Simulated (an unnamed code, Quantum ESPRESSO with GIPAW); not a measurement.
## Shieldings and field gradients in SrAl2B2O7

The task is to compute the NMR parameters of SrAl2B2O7 site by site.

Program: Quantum ESPRESSO with GIPAW 8.0dev (patched build). Level of theory: DFT, PBEsol, plane-wave PAW (pslibrary 1.0.0 recipes), scalar-relativistic, GIPAW; a patched development version of the program. Results are calculated unless marked as measured.

## (1) Starting point

The structure is trigonal, space group R32 (No. 155). The conventional cell has a = 4.904 Å, b = 4.904 Å, c = 23.935 Å, α = 90.00°, β = 90.00°, γ = 120.00°. Sr has 6 O at 2.58 Å nearest. Nearest to Al lie 4 O at 1.68 to 1.73 Å. Nearest to O lie 1 B at 1.39 Å and 1 Al at 1.73 Å and 1 Sr at 2.58 Å. Nearest to O lie 2 Al at 1.68 Å. Nearest to B lie 3 O at 1.39 Å. Farther neighbours and most contacts between anions are not listed.

The cell is an entry of the Crystallography Open Database; it need not be the form that is stable at ambient conditions.

## (2) Ground state

The shielding is a linear response of the occupied states, which this run provides. It is converged far beyond what an energy needs, since the response uses the wavefunctions themselves. No empty states are asked for: the response is solved without them. The mesh has a spacing of 0.38 Å⁻¹ at most. The PAW files were made with ld1.x from the pslibrary 1.0.0 recipes, with GIPAW reconstruction switched on.

The input, scf.in:

```
&control
  calculation = 'scf'
  prefix = 'x'
  outdir = './tmp/'
  pseudo_dir = './'
/
&system
  ibrav = 0
  nat = 12
  ntyp = 4
  ecutwfc = 55
  ecutrho = 330
  nbnd = 32
/
&electrons
  conv_thr = 1.0d-10
  mixing_beta = 0.7
  electron_maxstep = 100
/
ATOMIC_SPECIES
  Sr 87.620 Sr.pbesol-spn-kjpaw_psl.1.0.0-gipaw.UPF
  Al 26.982 Al.pbesol-n-kjpaw_psl.1.0.0-gipaw.UPF
  O 15.999 O.pbesol-n-kjpaw_psl.1.0.0-gipaw.UPF
  B 10.810 B.pbesol-n-kjpaw_psl.1.0.0-gipaw.UPF
CELL_PARAMETERS angstrom
  2.45181500 1.41555605 7.97819667
  -2.45181500 1.41555605 7.97819667
  0.00000000 -2.83111210 7.97819667
ATOMIC_POSITIONS crystal
  Sr 0.00000000 0.00000000 0.00000000
  Al 0.42963333 0.42963333 0.42963333
  Al 0.57036667 0.57036667 0.57036667
  O 0.67950000 0.48500000 0.04280000
  O 0.04280000 0.67950000 0.48500000
  O 0.48500000 0.04280000 0.67950000
  O 0.95720000 0.51500000 0.32050000
  O 0.51500000 0.32050000 0.95720000
  O 0.32050000 0.95720000 0.51500000
  O 0.50000000 0.50000000 0.50000000
  B 0.26473333 0.26473333 0.26473333
  B 0.73526667 0.73526667 0.73526667
K_POINTS automatic
  4 4 4 0 0 0
```

Launch:

```
$ mpirun -np 4 pw.x -nk 4 -in scf.in > scf.out
```

The log of the run:

```text
using ibrav=0 with symmetry is DISCOURAGED, use correct ibrav instead

     bravais-lattice index     =            0
     lattice parameter (alat)  =      15.9977  a.u.
     unit-cell volume          =    1121.1594 (a.u.)^3
     number of atoms/cell      =           12
     number of atomic types    =            4
     number of electrons       =        64.00
     number of Kohn-Sham states=           32
     kinetic-energy cutoff     =      55.0000  Ry
     charge density cutoff     =     330.0000  Ry
     scf convergence threshold =      1.0E-10
     mixing beta               =       0.7000
     number of iterations used =            8  plain     mixing
     Exchange-correlation= SLA-PW-PSX-PSC
                           (   1   4  10   8   0   0   0)
[...]
Sr               10.00    87.62000     Sr( 1.00)
     Al                3.00    26.98200     Al( 1.00)
     O                 6.00    15.99900     O ( 1.00)
     B                 3.00    10.81000     B ( 1.00)

      6 Sym. Ops. (no inversion) found
[...]
number of k points=    13
[...]
Dense  grid:   113625 G-vectors     FFT dimensions: (  96,  96,  96)

     Smooth grid:    61763 G-vectors     FFT dimensions: (  75,  75,  75)

     Check: negative core charge=   -0.000003

     Initial potential from superposition of free atoms

     starting charge      63.9880, renormalised to      64.0000
     Starting wfcs are   52 randomized atomic wfcs

     Self-consistent Calculation

     iteration #  1     ecut=    55.00 Ry     beta= 0.70
     Davidson diagonalization with overlap
     ethr =  1.00E-02,  avg # of iterations =  2.0

     total energy              =    -643.45814973 Ry
     estimated scf accuracy    <       3.26294060 Ry

     iteration #  2     ecut=    55.00 Ry     beta= 0.70
     Davidson diagonalization with overlap
     ethr =  5.10E-03,  avg # of iterations =  6.4

     negative rho (up, down):  2.251E-05 0.000E+00

     total energy              =    -645.02962581 Ry
     estimated scf accuracy    <       1.39081150 Ry

     iteration #  3     ecut=    55.00 Ry     beta= 0.70
     Davidson diagonalization with overlap
     ethr =  2.17E-03,  avg # of iterations =  4.5

     negative rho (up, down):  1.210E-05 0.000E+00

     total energy              =    -645.31582118 Ry
     estimated scf accuracy    <       0.30583287 Ry

[...]
negative rho (up, down):  7.948E-06 0.000E+00

[...]
total energy              =    -645.41495390 Ry
[...]
iteration # 27     ecut=    55.00 Ry     beta= 0.70
     Davidson diagonalization with overlap
     ethr =  3.07E-13,  avg # of iterations =  4.5

     negative rho (up, down):  2.947E-05 0.000E+00

     total energy              =    -645.41495390 Ry
     estimated scf accuracy    <          1.0E-10 Ry

     iteration # 28     ecut=    55.00 Ry     beta= 0.70
     Davidson diagonalization with overlap
     ethr =  1.60E-13,  avg # of iterations =  2.9

     negative rho (up, down):  2.947E-05 0.000E+00

     End of self-consistent calculation
     [one-electron energies left out]

!    total energy              =    -645.41495390 Ry
     total all-electron energy =     -8475.229963 Ry
     estimated scf accuracy    <          6.8E-11 Ry

     The total energy is the sum of the following terms:
     one-electron contribution =    -175.82220320 Ry
     hartree contribution      =     121.32355771 Ry
     xc contribution           =     -81.78915265 Ry
     ewald contribution        =    -179.59861768 Ry
     one-center paw contrib.   =    -329.52853807 Ry

     convergence has been achieved in  28 iterations
[...]
JOB DONE.
```

Run time: 3.3 min. Hardware: 4 MPI ranks of Arm Neoverse V2, shared host; peak memory 1.2 GiB.

It converged in 28 cycles to an estimated accuracy of 7e-11 Ry, on 13 irreducible k-points.

## (3) Magnetic response

The job finds the current that a weak uniform field induces (applied as a long wave, q_gipaw) and the field that this current makes at each nucleus. On atoms with p or d valence electrons much of the paramagnetic part arises close to the nucleus, where the PAW partial waves rebuild the true states. pawproj makes the reconstruction use the PAW data sets' own projectors.

The input, nmr.in:

```
&inputgipaw
  job = 'nmr'
  prefix = 'x'
  tmp_dir = './tmp/'
  restart_mode = 'from_scratch'
  verbosity = 'low'
  q_gipaw = 0.01
  spline_ps = .true.
  conv_threshold = 1.0d-14
  use_nmr_macroscopic_shape = .false.
  pawproj(1) = .true.
  pawproj(2) = .true.
  pawproj(3) = .true.
  pawproj(4) = .true.
/
```

Launch:

```
$ mpirun -np 4 gipaw.x -in nmr.in > nmr.out
```

The log of the run:

```text
[banner, memory and clock lines left out]
[a note of our patched build left out]

     Parallelizing q-star over 1 images

     IMPORTANT: XC functional enforced from input :
     Exchange-correlation= PBESOL
                           (   1   4  10   8   0   0   0)
     Any further DFT definition will be discarded
     Please, verify this is what you really want

     Check: negative core charge=   -0.000003

     negative rho (up, down):  2.947E-05 0.000E+00
[...]
projs nearly linearly dependent: l=0  n1,n2= 1, 2  s=  0.99265140
[...]
WARNING: some symmetry operations do not permute x, y and z, so the susceptibility and the shape term are
     wrong: all shieldings move alike (in wurtzite BN nosym gave 13 and 6 ppm more at 3 and 6 points an axis).
     Run pw.x with nosym, and raise the mesh until the susceptibility stays

     alpha_pv=     66.0347 eV

     spline_ps is .false., expect some extrapolation errors

     q-space interpolation up to    66.00 Rydberg

     GIPAW job: nmr
     NMR macroscopic correction: no
[...]
Computing the magnetic susceptibility     isolve=0    ethr=  0.1000E-13
     Starting from scratch
     k-point #    1 of    13      pool #  1    cpu time:       1.6
[...]
End of magnetic susceptibility calculation

     f-sum rule (1st term):
           -62.0136          0.0000         -0.0000
             0.0000        -62.0136          0.0000
             0.0000         -0.0000        -62.0040

     f-sum rule (2nd term):
            -1.2299         -0.0000          0.0000
            -0.0000         -1.2299          0.0000
             0.0000          0.0000         -1.2379

     f-sum rule (should be   -63.2388):
           -63.2435          0.0000         -0.0000
             0.0000        -63.2435          0.0000
             0.0000         -0.0000        -63.2419

[... susceptibilities left out ...]
     Contributions to the NMR chemical shifts: -------------------------------

     Macroscopic shape contribution in ppm:                    0.00
             0.0000          0.0000          0.0000
             0.0000          0.0000          0.0000
             0.0000          0.0000          0.0000

     Core contribution in ppm:

     Atom  1  Sr  pos: (  0.000000  0.000000  0.000000)  core sigma:        3439.71
     Atom  2  Al  pos: ( -0.000000 -0.000000  1.214688)  core sigma:         765.91
     Atom  3  Al  pos: ( -0.000000 -0.000000  1.612579)  core sigma:         765.91
     Atom  4  O   pos: (  0.056331  0.180405  1.137787)  core sigma:         270.50
     Atom  5  O   pos: ( -0.184401 -0.041418  1.137787)  core sigma:         270.50
     Atom  6  O   pos: (  0.128070 -0.138987  1.137787)  core sigma:         270.50
     Atom  7  O   pos: (  0.128070  0.138987  1.689481)  core sigma:         270.50
     Atom  8  O   pos: (  0.056331 -0.180405  1.689481)  core sigma:         270.50
     Atom  9  O   pos: ( -0.184401  0.041418  1.689481)  core sigma:         270.50
     Atom 10  O   pos: (  0.000000  0.000000  1.413634)  core sigma:         270.50
     Atom 11  B   pos: (  0.000000 -0.000000  0.748472)  core sigma:         164.77
     Atom 12  B   pos: (  0.000000  0.000000  2.078796)  core sigma:         164.77

     Bare contribution in ppm:

     Atom  1  Sr  pos: (  0.000000  0.000000  0.000000)  bare sigma:         106.54
[...]
Atom  2  Al  pos: ( -0.000000 -0.000000  1.214688)  bare sigma:         -18.56
[...]
Atom  3  Al  pos: ( -0.000000 -0.000000  1.612579)  bare sigma:         -18.56
[...]
Atom  4  O   pos: (  0.056331  0.180405  1.137787)  bare sigma:          42.20
[...]
Atom  5  O   pos: ( -0.184401 -0.041418  1.137787)  bare sigma:          42.20
[...]
Atom  6  O   pos: (  0.128070 -0.138987  1.137787)  bare sigma:          42.20
[...]
Atom  7  O   pos: (  0.128070  0.138987  1.689481)  bare sigma:          42.20
[...]
Atom  8  O   pos: (  0.056331 -0.180405  1.689481)  bare sigma:          42.20
[...]
Atom  9  O   pos: ( -0.184401  0.041418  1.689481)  bare sigma:          42.20
[...]
Atom 10  O   pos: (  0.000000  0.000000  1.413634)  bare sigma:          72.18
[...]
Atom 11  B   pos: (  0.000000 -0.000000  0.748472)  bare sigma:         -55.45
[...]
Atom 12  B   pos: (  0.000000  0.000000  2.078796)  bare sigma:         -55.45
[...]
Diamagnetic contribution in ppm:

     Atom  1  Sr  pos: (  0.000000  0.000000  0.000000)  dia sigma:         -26.18
[...]
Atom  2  Al  pos: ( -0.000000 -0.000000  1.214688)  dia sigma:           2.66
[...]
Atom  3  Al  pos: ( -0.000000 -0.000000  1.612579)  dia sigma:           2.66
[...]
Atom  4  O   pos: (  0.056331  0.180405  1.137787)  dia sigma:          18.32
[...]
Atom  5  O   pos: ( -0.184401 -0.041418  1.137787)  dia sigma:          18.32
[...]
Atom  6  O   pos: (  0.128070 -0.138987  1.137787)  dia sigma:          18.32
[...]
Atom  3  Al  pos: ( -0.000000 -0.000000  1.612579)  para sigma:        -259.91
[...]
Atom  4  O   pos: (  0.056331  0.180405  1.137787)  para sigma:          28.37
[...]
Atom  5  O   pos: ( -0.184401 -0.041418  1.137787)  para sigma:          28.37
[...]
Atom  6  O   pos: (  0.128070 -0.138987  1.137787)  para sigma:          28.37
[...]
Atom  7  O   pos: (  0.128070  0.138987  1.689481)  para sigma:          28.37
[...]
Atom  8  O   pos: (  0.056331 -0.180405  1.689481)  para sigma:          28.37
[...]
Atom  9  O   pos: ( -0.184401  0.041418  1.689481)  para sigma:          28.37
[...]
Atom 10  O   pos: (  0.000000  0.000000  1.413634)  para sigma:          98.62
[...]
Atom 11  B   pos: (  0.000000 -0.000000  0.748472)  para sigma:         -37.63
[...]
Atom 12  B   pos: (  0.000000  0.000000  2.078796)  para sigma:         -37.63
[...]
Paramagnetic US occ-occ contribution in ppm:

     Atom  1  Sr  pos: (  0.000000  0.000000  0.000000)  para_oo sigma:          -2.79
[...]
Atom  2  Al  pos: ( -0.000000 -0.000000  1.214688)  para_oo sigma:          -2.59
[...]
Atom  3  Al  pos: ( -0.000000 -0.000000  1.612579)  para_oo sigma:          -2.59
[...]
Atom  4  O   pos: (  0.056331  0.180405  1.137787)  para_oo sigma:          -0.71
[...]
Atom  5  O   pos: ( -0.184401 -0.041418  1.137787)  para_oo sigma:          -0.71
[...]
Atom  6  O   pos: (  0.128070 -0.138987  1.137787)  para_oo sigma:          -0.71
[...]
Atom  7  O   pos: (  0.128070  0.138987  1.689481)  para_oo sigma:          -0.71
[...]
Atom  8  O   pos: (  0.056331 -0.180405  1.689481)  para_oo sigma:          -0.71
[...]
Atom  9  O   pos: ( -0.184401  0.041418  1.689481)  para_oo sigma:          -0.71
[...]
Atom 10  O   pos: (  0.000000  0.000000  1.413634)  para_oo sigma:          -1.07
[...]
Atom 11  B   pos: (  0.000000 -0.000000  0.748472)  para_oo sigma:          -0.23
[...]
Atom 12  B   pos: (  0.000000  0.000000  2.078796)  para_oo sigma:          -0.23
[...]
Paramagnetic US L_R Q_R contribution in ppm:

     Atom  1  Sr  pos: (  0.000000  0.000000  0.000000)  para_lq sigma:         800.66
[...]
Atom  2  Al  pos: ( -0.000000 -0.000000  1.214688)  para_lq sigma:          -1.55
[...]
Atom  3  Al  pos: ( -0.000000 -0.000000  1.612579)  para_lq sigma:          -1.55
[...]
Atom  4  O   pos: (  0.056331  0.180405  1.137787)  para_lq sigma:        -205.56
[...]
Atom  5  O   pos: ( -0.184401 -0.041418  1.137787)  para_lq sigma:        -205.56
[...]
Atom  6  O   pos: (  0.128070 -0.138987  1.137787)  para_lq sigma:        -205.56
[...]
Atom  7  O   pos: (  0.128070  0.138987  1.689481)  para_lq sigma:        -205.56
[...]
Atom  8  O   pos: (  0.056331 -0.180405  1.689481)  para_lq sigma:        -205.56
[...]
Atom  9  O   pos: ( -0.184401  0.041418  1.689481)  para_lq sigma:        -205.56
[...]
Atom 10  O   pos: (  0.000000  0.000000  1.413634)  para_lq sigma:        -207.47
[...]
Atom 11  B   pos: (  0.000000 -0.000000  0.748472)  para_lq sigma:          -4.22
[...]
Atom 12  B   pos: (  0.000000  0.000000  2.078796)  para_lq sigma:          -4.22
[...]
Total NMR chemical shifts in ppm: ---------------------------------------
     (adopting the Simpson convention for anisotropy and asymmetry)-----------

     Atom  1  Sr  pos: (  0.000000  0.000000  0.000000)  Total sigma:        2910.48
          2898.7367         -0.0000         -0.0000
             0.0000       2898.7367         -0.0000
            -0.0000         -0.0000       2933.9559

     Sr      1    anisotropy:     35.22    eta:    0.0000
[...]
Atom  2  Al  pos: ( -0.000000 -0.000000  1.214688)  Total sigma:         485.96
           469.0674         -9.5612         -0.0000
             9.5612        469.0674         -0.0000
            -0.0000         -0.0000        519.7366

     Al      2    anisotropy:     50.67    eta:    0.0000
[...]
Atom  3  Al  pos: ( -0.000000 -0.000000  1.612579)  Total sigma:         485.96
[... its tensor is left out ...]
     Atom  4  O   pos: (  0.056331  0.180405  1.137787)  Total sigma:         153.11
            97.4314        -28.8058         -0.5012
           -24.6942        145.0221         -5.2622
           -12.2284          4.0368        216.8761

     O       4    anisotropy:   -101.95    eta:    0.8867
[...]
Atom  5  O   pos: ( -0.184401 -0.041418  1.137787)  Total sigma:         153.11
[... its tensor is left out ...]
     Atom  6  O   pos: (  0.128070 -0.138987  1.137787)  Total sigma:         153.11
[... its tensor is left out ...]
     Atom  7  O   pos: (  0.128070  0.138987  1.689481)  Total sigma:         153.11
[... its tensor is left out ...]
     Atom  8  O   pos: (  0.056331 -0.180405  1.689481)  Total sigma:         153.11
[... its tensor is left out ...]
     Atom  9  O   pos: ( -0.184401  0.041418  1.689481)  Total sigma:         153.11
[... its tensor is left out ...]
     Atom 10  O   pos: (  0.000000  0.000000  1.413634)  Total sigma:         251.00
           221.3020          0.0000         -0.0000
            -0.0000        221.3020         -0.0000
             0.0000         -0.0000        310.3890

     O      10    anisotropy:     89.09    eta:    0.0000
[...]
Atom 11  B   pos: (  0.000000 -0.000000  0.748472)  Total sigma:          70.41
            70.5907         -3.3346          0.0000
             3.3346         70.5907         -0.0000
             0.0000         -0.0000         70.0355

     B      11    anisotropy:     -0.56    eta:    0.0000
[...]
Atom 12  B   pos: (  0.000000  0.000000  2.078796)  Total sigma:          70.41
[... its tensor is left out ...]
```

The job ended after 26 min (4 MPI ranks; peak memory 1 GiB; 1.7 h of CPU time).

The f-sum rule is met to 0.0047 of 63.2 (0.007 %). Converged shieldings require that this miss be small, but a small miss does not prove them. gipaw.x warns that with these symmetry operations the susceptibility and the shape term are unreliable; the other terms are not touched.

From the symmetric part of each tensor, with principal values σ11 ≤ σ22 ≤ σ33: σ_iso is their mean, the span is σ33 − σ11 and the skew 3(σ_iso − σ22)/span. (gipaw.x prints an anisotropy in another convention.)

```
site  atom no.  atoms in cell  σ_iso (ppm)  span (ppm)   skew
  Sr         1              1         2910          35   1.00
  Al         2              2        486.0        50.7   1.00
O(1)         4              6        153.1       132.1  -0.09
O(2)        10              1        251.0        89.1   1.00
   B        11              2         70.4         0.6  -1.00
```

The macroscopic shape term is switched off. For a spherical sample the valence susceptibility of this run would add about 7 ppm to every site, a rough estimate, since the susceptibility converges slowly and lacks part of the PAW terms, above all in hexagonal and trigonal cells. Differences within the crystal don't depend on it, but shieldings of different compounds can't be compared to better than a few ppm without it.

An axis of order three or more runs through Sr, Al, O(2) and B, so two principal values coincide and the skew is ±1. In this run the largest span is that of O(1) (site symmetry 1), with principal values 85.1, 157.0 and 217.2 ppm.

How the isotropic values are made up (ppm). The core part is that of the free atom's core; bare is the current of the smooth valence states; the last two are what the PAW spheres add to the diamagnetic and the paramagnetic current:

```
site    core   bare  reconstruction, dia  reconstruction, para
  Sr  3439.7  106.5                -26.2                -609.6
  Al   765.9  -18.6                  2.7                -264.1
O(1)   270.5   42.2                 18.3                -177.9
O(2)   270.5   72.2                 18.2                -109.9
   B   164.8  -55.5                  3.2                 -42.1
```

[end of part 1 of 2]

[Banner, clock, file and message-heading lines were taken out of the pw.x and gipaw.x logs.]

[Logs are printed without paths, hosts, clocks, repeated set-up lines and the standing remarks that a program may print on its own settings, such as how far it seeks lower states.]

[Hosts, paths, dates, database ids (printed as entryN), source tags and the programs' standing remarks are cut or masked in the printed files.]

[Where no reference line passes its bar on scatter, no shift is given, so a measured shift of this compound may stand uncompared.]
